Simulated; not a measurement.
# Charge state +2 of Hf_Zn in KZnF3 (Pm-3m), part 2 of 2

Aim: the structure, spin and electronic states of Hf_Zn in KZnF3 (Pm-3m) with charge +2. The model is a cell of 40 host atoms with 1 Zn taken out and 1 Hf put in.

Plane-wave PAW DFT, PBEsol, r2SCAN and PBE; relaxation and single points of a defect supercell at fixed charge in a uniform background.

So far. Step 3 (Single point on the relaxed structure): Under PBEsol at one point at (¼, ¼, ¼), the highest filled state is spread over 17 of 40 atoms, and the lowest empty one, 4.85 eV above it, is spread over 31 of 40 atoms.

### 4. Single point on the relaxed structure, r2SCAN

r2SCAN on the same structure is run to see how far the result rests on the functional, though not on the errors that semilocal functionals share.

qp2.r2scan/input.yaml

```yaml
crystal:
  checkpoint: "../qp2.relax.run"
  host: checkpoint
total_charge: 2
basis:
  ecutwfc: 500
  xc_grid: 2
hamiltonian:
  xc: r2scan
kpoints:
  mp_grid: { grid: [1, 1, 1], shift: [0.25, 0.25, 0.25] }
scf:
  occupations: { method: fermi_dirac, width: 0.01 }
  max_iter: 100
output:
  forces: true
  eigenvalues: true
  charged_corrections:
    epsilon: 2.43
    static_epsilon: 9.94
    defect_position: [0.75, 0.25, 0.25]
checkpoint:
  write: "../qp2.r2scan.run"
  compress: false
  write_wavefunctions: false
  write_every: 100000
```

Run with:

```console
$ dft run input.yaml --threads 2 --pin off --max-ram 3768MiB --backend cpu --events-out ev --progress --plain --runs-dir out
```

The job ended after 25 s (2 threads of Arm Neoverse V2, shared host; peak memory 1.2 GiB; 48 s of CPU time).

Under r2SCAN at one point at (¼, ¼, ¼) the largest force component on this structure is 0.08 eV/Å. Filled and empty levels lie 5.70 eV apart, against 4.85 eV under PBEsol at the same k-points.

### 5. Single point, PBE

PBE on the same structure is run to see how far the result rests on the functional, though not on the errors that semilocal functionals share.

qp2.pbe/input.yaml, as its differences from qp2.r2scan/input.yaml of step 4:

```diff
@@ -5,6 +5,6 @@
 basis:
-  ecutwfc: 500
+  ecutwfc: 420
   xc_grid: 2
 hamiltonian:
-  xc: r2scan
+  xc: pbe
 kpoints:
@@ -22,3 +22,4 @@
 checkpoint:
-  write: "../qp2.r2scan.run"
+  read: "../qp2.relax.run"
+  write: "../qp2.pbe.run"
   compress: false
```

Wall time 14 s (2 threads); peak memory 0.94 GiB; 27 s of CPU time.

Under PBE at one point at (¼, ¼, ¼) the largest force component on this structure is 0.14 eV/Å, so it isn't at rest in these settings. Filled and empty levels lie 4.98 eV apart, against 4.85 eV under PBEsol at the same k-points.

Against step 4 (now PBE and cutoff 420 eV), the gap on the k-mesh goes from 5.70 to 4.98 eV.

### 6. A run that was set up wrongly

The same state is set up once more, with less care.

The cell differs from the one that the last finished run ended in (a 8.104 → 6.483 Å, b 8.104 → 6.483 Å, c 8.104 → 6.483 Å).

qp2.try0/input.yaml

```yaml
crystal:
  lattice:
    - [6.4830632, 0.0, 0.0]
    - [0.0, 6.4830632, 0.0]
    - [0.0, 0.0, 6.4830632]
  atoms:
    - { symbol: K, position: [0.01441492, -0.01415567, -0.01539883] }
    - { symbol: Zn, position: [0.25019475, 0.25016513, 0.24987746] }
    - { symbol: F, position: [-0.00725247, 0.22295326, 0.22804888] }
[... 2 atom lines left out ...]
    - { symbol: K, position: [0.01341219, -0.01280334, 0.5135216] }
[... 4 atom lines left out ...]
    - { symbol: K, position: [0.01390664, 0.51438333, -0.0137091] }
[... 9 atom lines left out ...]
    - { symbol: K, position: [0.48740904, -0.01449734, -0.01500548] }
    - { symbol: Hf, position: [0.7501827, 0.25022207, 0.24989025] }
    - { symbol: F, position: [0.50760177, 0.27738291, 0.27185342] }
    - { symbol: F, position: [0.72301594, 0.00695602, 0.2577102] }
    - { symbol: F, position: [0.72701915, 0.24476114, 0.00624943] }
    - { symbol: K, position: [0.48643902, -0.01405449, 0.51343425] }
[... 3 atom lines left out ...]
    - { symbol: F, position: [0.77342502, 0.25592726, 0.49353903] }
    - { symbol: K, position: [0.48700861, 0.51316399, -0.01382135] }
[... 2 atom lines left out ...]
    - { symbol: F, position: [0.77710148, 0.49352512, 0.24193651] }
[... 5 atom lines left out ...]
    - { symbol: F, position: [0.75037586, 0.74493706, 0.49661776] }
  host:
    repeats: [2, 2, 2]
    atoms:
      - { symbol: K, position: [0.0, 0.0, 0.0] }
      - { symbol: Zn, position: [0.5, 0.5, 0.5] }
      - { symbol: F, position: [0.0, 0.5, 0.5] }
      - { symbol: F, position: [0.5, 0.0, 0.5] }
      - { symbol: F, position: [0.5, 0.5, 0.0] }
total_charge: 2
basis:
  ecutwfc: 420
  xc_grid: 2
hamiltonian:
  xc: pbesol
kpoints:
  mp_grid: { grid: [1, 1, 1], shift: [0.25, 0.25, 0.25] }
scf:
  occupations: { method: fixed }
  max_iter: 60
output:
  forces: true
  eigenvalues: true
  charged_corrections:
    epsilon: 2.43
    static_epsilon: 9.94
    defect_position: [0.75, 0.25, 0.25]
```

Elapsed: 9.1 s, on 2 threads; peak memory 0.64 GiB; 17 s of CPU time.

The run finished. A setting was moved off its sound value on purpose, so it serves as a test and not as the result.

The fault put into the input: a lattice far too small.

What was changed: crystal.lattice.

From the caveats of place-levels on the PBEsol run of this state at one point at (¼, ¼, ¼), each cut to its opening words:

- charge +2: how wide its charge is, is not read beside other atoms or cores, and a band state would take no correction
- charge +2: its alignment with the host at atomic sites is doubtful: the mean over the far sites moves by +0.1988 eV from their farther parts to their nearer, more than [...]

### 7. Summary of results

```
charge                                                                 : +2
total moment                                                           : none, the run has no spin polarisation
energy gained in the first finished relaxation of this state as set up : 1.27 eV, from the randomly displaced start
largest displacement from the ideal sites (PBEsol)                     : 0.29 Å
neighbours of Hf22 (PBEsol)                                            : F 1.98, F 1.98, F 1.98, F 1.98, F 1.99, F 1.99 Å
correction by place-levels, image charge and alignment (PBEsol)        : 2.19 eV
move of Hf22 off its site                                              : 0.00 Å
highest filled state at the first k-point                              : spread over 17 of 40 atoms
lowest empty state at the first k-point                                : 4.85 eV above it, spread over 31 of 40 atoms
```

What this shows: At charge +2 the cell relaxes by 1.27 eV from its start (a figure that depends in part on that start) in its first finished relaxation; after the last one (PBEsol) atoms stand up to 0.29 Å from the ideal sites; at the first k-point the highest filled state is spread over 17 of 40 atoms and the lowest empty one lies 4.85 eV above it. place-levels (PBEsol) holds charge +2 at 0 μB, and puts (+2/+1) at 3.78 eV (with band filling) above the valence top, with a gap of 3.71 eV. The energy fell by 1.275 eV from the randomly displaced start; against the sites as typed, F23 ends farthest off, by 0.29 Å, once the mean shift is taken out. What this leaves open: one k-point off the zone centre stands for the whole zone; the images are only 8.1 Å apart; PBEsol makes the gap too small and tends to spread out bound carriers; spin–orbit coupling, which can matter with heavy atoms, is left out.

[Logs are printed without paths, hosts, clocks, repeated set-up lines and the standing remarks that a program may print on its own settings, such as how far it seeks lower states.]

[Hosts, paths, dates, database ids (printed as entryN), source tags and the programs' standing remarks are cut or masked in the printed files.]

[A defect's name tells the site on which it was built; relaxed atoms can leave that site.]

[For some hosts the program warned that the k-mesh of the response run may be too coarse for force constants and the static dielectric constant; such warnings are not shown here.]
